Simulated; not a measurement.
# FeC2S2N2: which magnetic order is lowest, part 3 of 3

Does FeC2S2N2 prefer parallel or opposed moments?

Plane-wave spin-polarised DFT; first run at PBEsol with U = 4.5 eV on Fe d; each input names its own settings.

So far, largest site moment (μB): step 2 (order 1, typed as ferro +) 3.33; step 6 (start 5: antiferro q=(1/2,1/2,0) +−) 3.31; step 7 (order 6, typed as antiferro q=(0,1/2,1/2) +−) 3.31; step 8 (run 7 (antiferro q=(1/2,1/2,1/2) +−)) 3.31; step 9 (order 8, typed as antiferro q=(0,1/2,0) +−) 3.31.

## (10) Order 9, typed as antiferro q=(0,0,1/2) +−

Level of this step: PBEsol with U = 4.5 eV on Fe d; plane-wave spin-polarised DFT, collinear, default PAW files, self-consistent single point.

An open shell under U can end in several orbital states, so this order is run again from the occupation matrices of the lowest run so far.

input.yaml reads:

```yaml
crystal:
  lattice:
    - [5.315, -1.871, 0.0]
    - [5.315, 1.871, 0.0]
    - [-3.2006938032, 0.0, 11.913540833]
  atoms:
    - { symbol: Fe, position: [0.0, 0.0, 0.0], spin: 4.0 }
    - { symbol: Fe, position: [0.0, 0.0, 0.5], spin: -4.0 }
    - { symbol: C, position: [0.75861, 0.75861, 0.111] }
    - { symbol: C, position: [0.75861, 0.75861, 0.611] }
    - { symbol: C, position: [0.24139, 0.24139, 0.389] }
    - { symbol: C, position: [0.24139, 0.24139, 0.889] }
    - { symbol: S, position: [0.6103, 0.6103, 0.1334] }
    - { symbol: S, position: [0.6103, 0.6103, 0.6334] }
    - { symbol: S, position: [0.3897, 0.3897, 0.3666] }
    - { symbol: S, position: [0.3897, 0.3897, 0.8666] }
    - { symbol: "N", position: [0.85963, 0.85963, 0.08829] }
    - { symbol: "N", position: [0.85963, 0.85963, 0.58829] }
    - { symbol: "N", position: [0.14037, 0.14037, 0.41171] }
    - { symbol: "N", position: [0.14037, 0.14037, 0.91171] }
magnetization:
  spin_polarized: true
kpoints:
  mp_grid: { grid: [8, 8, 3] }
hamiltonian:
  xc: pbesol
  hubbard:
    occupation_matrices:
      a0_more:
        matrix:
          - [0.9948, 0.0012, 0.0, 0.0042, 0.0003]
          - [0.0012, 0.9922, -0.0006, -0.0035, -0.0007]
          - [0.0, -0.0006, 0.9913, 0.0006, -0.0011]
          - [0.0042, -0.0035, 0.0006, 0.9863, 0.0005]
          - [0.0003, -0.0007, -0.0011, 0.0005, 0.9927]
      a0_less:
        matrix:
          - [0.1042, -0.1561, -0.0357, 0.1769, -0.0575]
          - [-0.1561, 0.4192, 0.066, -0.3159, 0.1228]
          - [-0.0357, 0.066, 0.1367, -0.0838, -0.011]
          - [0.1769, -0.3159, -0.0838, 0.6063, -0.1664]
          - [-0.0575, 0.1228, -0.011, -0.1664, 0.0998]
    sites:
      - { site: 0, l: d, u_eff: 4.5, starting_ns: [{ spin: up, occupation_matrix: a0_more }, { spin: down, occupation_matrix: a0_less }] }
      - { site: 1, l: d, u_eff: 4.5, starting_ns: [{ spin: up, occupation_matrix: a0_less }, { spin: down, occupation_matrix: a0_more }] }
    projectors: ortho-atomic
scf:
  occupations: { method: fermi_dirac, width: 0.05 }
  lower_state_search: "off"
checkpoint:
  write: ground.run
  compress: false
  write_wavefunctions: false
  write_every: 100000
```

Run with:

```sh
$ dft run input.yaml --threads 4 --pin off --max-ram 8192MiB --backend cpu --events-out ev --progress --plain --runs-dir out
```

Numbers of over 12 decimals in the logs are rounded to 6 here.

Log:

```text
[...]
Crystal: 14 atoms, lattice volume = 236.945 Å³
Basis set: ecut = 420 eV, 4651 PW (Γ)
Bands: 64, of which v1, the nominal top of the filled ones, is band 46 counted from 1 (45 counted from 0)
Symmetry: 2 space group operations
k-points: 98 of 192
[...]
Starting moments: Σ|m| = 8 μB on 2 of 14 sites
[...]
Free energy (F): -14931.594251 eV
[...]
Internal energy: -14931.594251 eV  (E = F + TS)
E sigma→0 (E₀):  -14931.594251 eV
Fermi energy:    4.683621 eV
[...]
--- Specified on-site occupations, and those of the state reported ---
  electrons in the specified blocks: 12.6470 specified, 12.6294 found
[...]
Occupation matrices written to <dir>
[key lines of the parts left out:]
SCF converged after 33 iterations
Magnetization: 0.0000 μB (46.0000 up, 46.0000 down)
```

Run time: 48 s. Hardware: 4 threads of Intel Xeon 6975P-C (Granite Rapids), shared host; peak memory 2.5 GiB; 3 min of CPU time.

The run ends antiferromagnetic, with moments up to 3.32 μB, 2.12 meV an atom below the first run in free energy.

It ends on the same state as the earlier run of this order.

## (11) Order 10, typed as ferro +

The same order again, its shells started from the orbital state of the lowest run.

input.yaml reads:

```yaml
crystal:
  lattice:
    - [5.315, -1.871, 0.0]
    - [5.315, 1.871, 0.0]
    - [-1.6003469016, 0.0, 5.9567704165]
  atoms:
    - { symbol: Fe, position: [0.0, 0.0, 0.0], spin: 4.0 }
    - { symbol: C, position: [0.75861, 0.75861, 0.222] }
    - { symbol: C, position: [0.24139, 0.24139, 0.778] }
    - { symbol: S, position: [0.6103, 0.6103, 0.2668] }
    - { symbol: S, position: [0.3897, 0.3897, 0.7332] }
    - { symbol: "N", position: [0.85963, 0.85963, 0.17658] }
    - { symbol: "N", position: [0.14037, 0.14037, 0.82342] }
magnetization:
  spin_polarized: true
kpoints:
  mp_grid: { grid: [8, 8, 6] }
hamiltonian:
  xc: pbesol
  hubbard:
    occupation_matrices:
      a0_more:
        matrix:
          - [0.9948, 0.0012, 0.0, 0.0042, 0.0003]
          - [0.0012, 0.9922, -0.0006, -0.0035, -0.0007]
          - [0.0, -0.0006, 0.9913, 0.0006, -0.0011]
          - [0.0042, -0.0035, 0.0006, 0.9863, 0.0005]
          - [0.0003, -0.0007, -0.0011, 0.0005, 0.9927]
      a0_less:
        matrix:
          - [0.1042, -0.1561, -0.0357, 0.1769, -0.0575]
          - [-0.1561, 0.4192, 0.066, -0.3159, 0.1228]
          - [-0.0357, 0.066, 0.1367, -0.0838, -0.011]
          - [0.1769, -0.3159, -0.0838, 0.6063, -0.1664]
          - [-0.0575, 0.1228, -0.011, -0.1664, 0.0998]
    sites:
      - { site: 0, l: d, u_eff: 4.5, starting_ns: [{ spin: up, occupation_matrix: a0_more }, { spin: down, occupation_matrix: a0_less }] }
    projectors: ortho-atomic
scf:
  occupations: { method: fermi_dirac, width: 0.05 }
  lower_state_search: "off"
checkpoint:
  write: ground.run
  compress: false
  write_wavefunctions: false
  write_every: 100000
```

Log:

```text
[...]
Crystal: 7 atoms, lattice volume = 118.473 Å³
Basis set: ecut = 420 eV, 2311 PW (Γ)
Bands: 32, of which v1, the nominal top of the filled ones, is band 23 counted from 1 (22 counted from 0)
Symmetry: 2 space group operations
k-points: 196 of 384
[...]
Starting moments: Σ|m| = 4 μB on 1 of 7 sites
[...]
Free energy (F): -7465.796192 eV
[...]
Internal energy: -7465.796192 eV  (E = F + TS)
E sigma→0 (E₀):  -7465.796192 eV
Fermi energy:    4.681665 eV
[...]
--- Specified on-site occupations, and those of the state reported ---
  electrons in the specified blocks: 6.3235 specified, 6.3144 found
[...]
Occupation matrices written to <dir>
[key lines of the parts left out:]
SCF converged after 36 iterations
Magnetization: 4.0000 μB (25.0000 up, 21.0000 down)
```

Wall time 49 s (4 threads); peak memory 1.5 GiB; 2.9 min of CPU time.

The run ends ferromagnetic, with moments up to 3.32 μB, 1.99 meV an atom below the first run in free energy.

It lies 1.99 meV an atom below the earlier run of this order.

## (12) The states side by side

Lowest of the starts tried; no proof of the ground state. Ranking, by row:

| typed order | final state | order kept | energy over the lowest (meV an atom) | energy (meV a magnetic atom) | largest moment (μB) | net moment (μB a cell) | atoms |
| --- | --- | --- | --- | --- | --- | --- | --- |
| antiferro q=(1/2,1/2,0) +- | antiferromagnetic | yes | 0 | 0 | 3.308 | 0 | 14 |
| antiferro q=(1/2,1/2,1/2) +- | antiferromagnetic | yes | 0.096 | 0.671 | 3.308 | 0 | 14 |
| antiferro q=(0,1/2,0) +- | antiferromagnetic | yes | 1.413 | 9.892 | 3.315 | 0 | 14 |
| antiferro q=(0,1/2,1/2) +- | antiferromagnetic | yes | 1.423 | 9.96 | 3.315 | 0 | 14 |
| antiferro q=(0,0,1/2) +- | antiferromagnetic | yes | 3.213 | 22.49 | 3.323 | 0 | 14 |
| ferro + | ferromagnetic | yes | 3.346 | 23.42 | 3.323 | 4 | 7 |

## (13) Check by the couplings

Couplings from a run on the lowest state (constrained moments), the nearest shells, then any above a tenth of the largest J:

| pair | distance (Å) | mean J (meV) | range within the shell (meV) |
| --- | --- | --- | --- |
| Fe–Fe | 3.74 | 0.579 | 0 |
| Fe–Fe | 5.63 | -2.87 | 1.4 |
| Fe–Fe | 6.17 | -0.00728 | 0 |
| Fe–Fe | 7.21 | -0.00937 | 0 |
| Fe–Fe | 7.27 | -0.0145 | 0 |
| Fe–Fe | 7.48 | -0.157 | 0 |
| Fe–Fe | 7.73 | 0.00602 | 0.018 |
| Fe–Fe | 8.99 | -0.0679 | 0 |

With E = −Σ J e·e over ordered pairs, summed pair by pair out to 11.45 Å, the orders cost (meV a magnetic atom):

| typed order | self-consistent | from the couplings |
| --- | --- | --- |
| antiferro q=(1/2,1/2,0) +- | 0.0 | 0.0 |
| antiferro q=(1/2,1/2,1/2) +- | 0.7 | 0.6 |
| antiferro q=(0,1/2,0) +- | 9.9 | 11.2 |
| antiferro q=(0,1/2,1/2) +- | 10.0 | 11.2 |
| antiferro q=(0,0,1/2) +- | 22.5 | 22.8 |
| ferro + | 23.4 | 23.6 |

## (14) Outcome

| Property | Result |
| --- | --- |
| lowest state found | antiferromagnetic (typed antiferro q=(1/2,1/2,0) +−) |
| largest site moment in that state | 3.31 μB |
| net moment a cell in that state | 0 μB |
| next state | antiferromagnetic, 0.671 meV a magnetic atom higher |

In words: Of the runs that finished, the antiferromagnetic state from the start «antiferro q=(1/2,1/2,0) +−» lies lowest, with moments up to 3.31 μB, 0.67 meV a magnetic atom below the next, another antiferromagnetic state. The two lowest states lie so close that the mesh, the functional or spin–orbit coupling could swap them. The moments on Fe change by no more than 1 % between the orders, so they keep their size. Some runs did not keep the orbital occupations they were started from; how far that moves their energies was not tested. The couplings rank the orders as the self-consistent runs do; the largest miss is 1.32 meV, on an order at 9.89 meV.

What this leaves open: The k meshes of the cells are not all equivalent, which blurs small differences. Only 6 distinct collinear end states were compared; further patterns, canted and longer-period orders are not in the ranking. The cell is a database entry; whether it is the phase that this substance takes at low temperature was not checked, so the results belong to this structure alone. The program's own search for lower states was off in the run that this rests on.

[Logs and program files are shortened in this print: banners, set-up blocks, solver, clock and traceback lines can be left out without a mark of their own.]

[Logs are printed without paths, hosts, clocks, repeated set-up lines and the standing remarks that a program may print on its own settings, such as how far it seeks lower states.]

[Hosts, paths, dates, database ids (printed as entryN), source tags and the programs' standing remarks are cut or masked in the printed files.]

[Where a cell is said to come from a database of computed structures, the database is the Materials Project.]
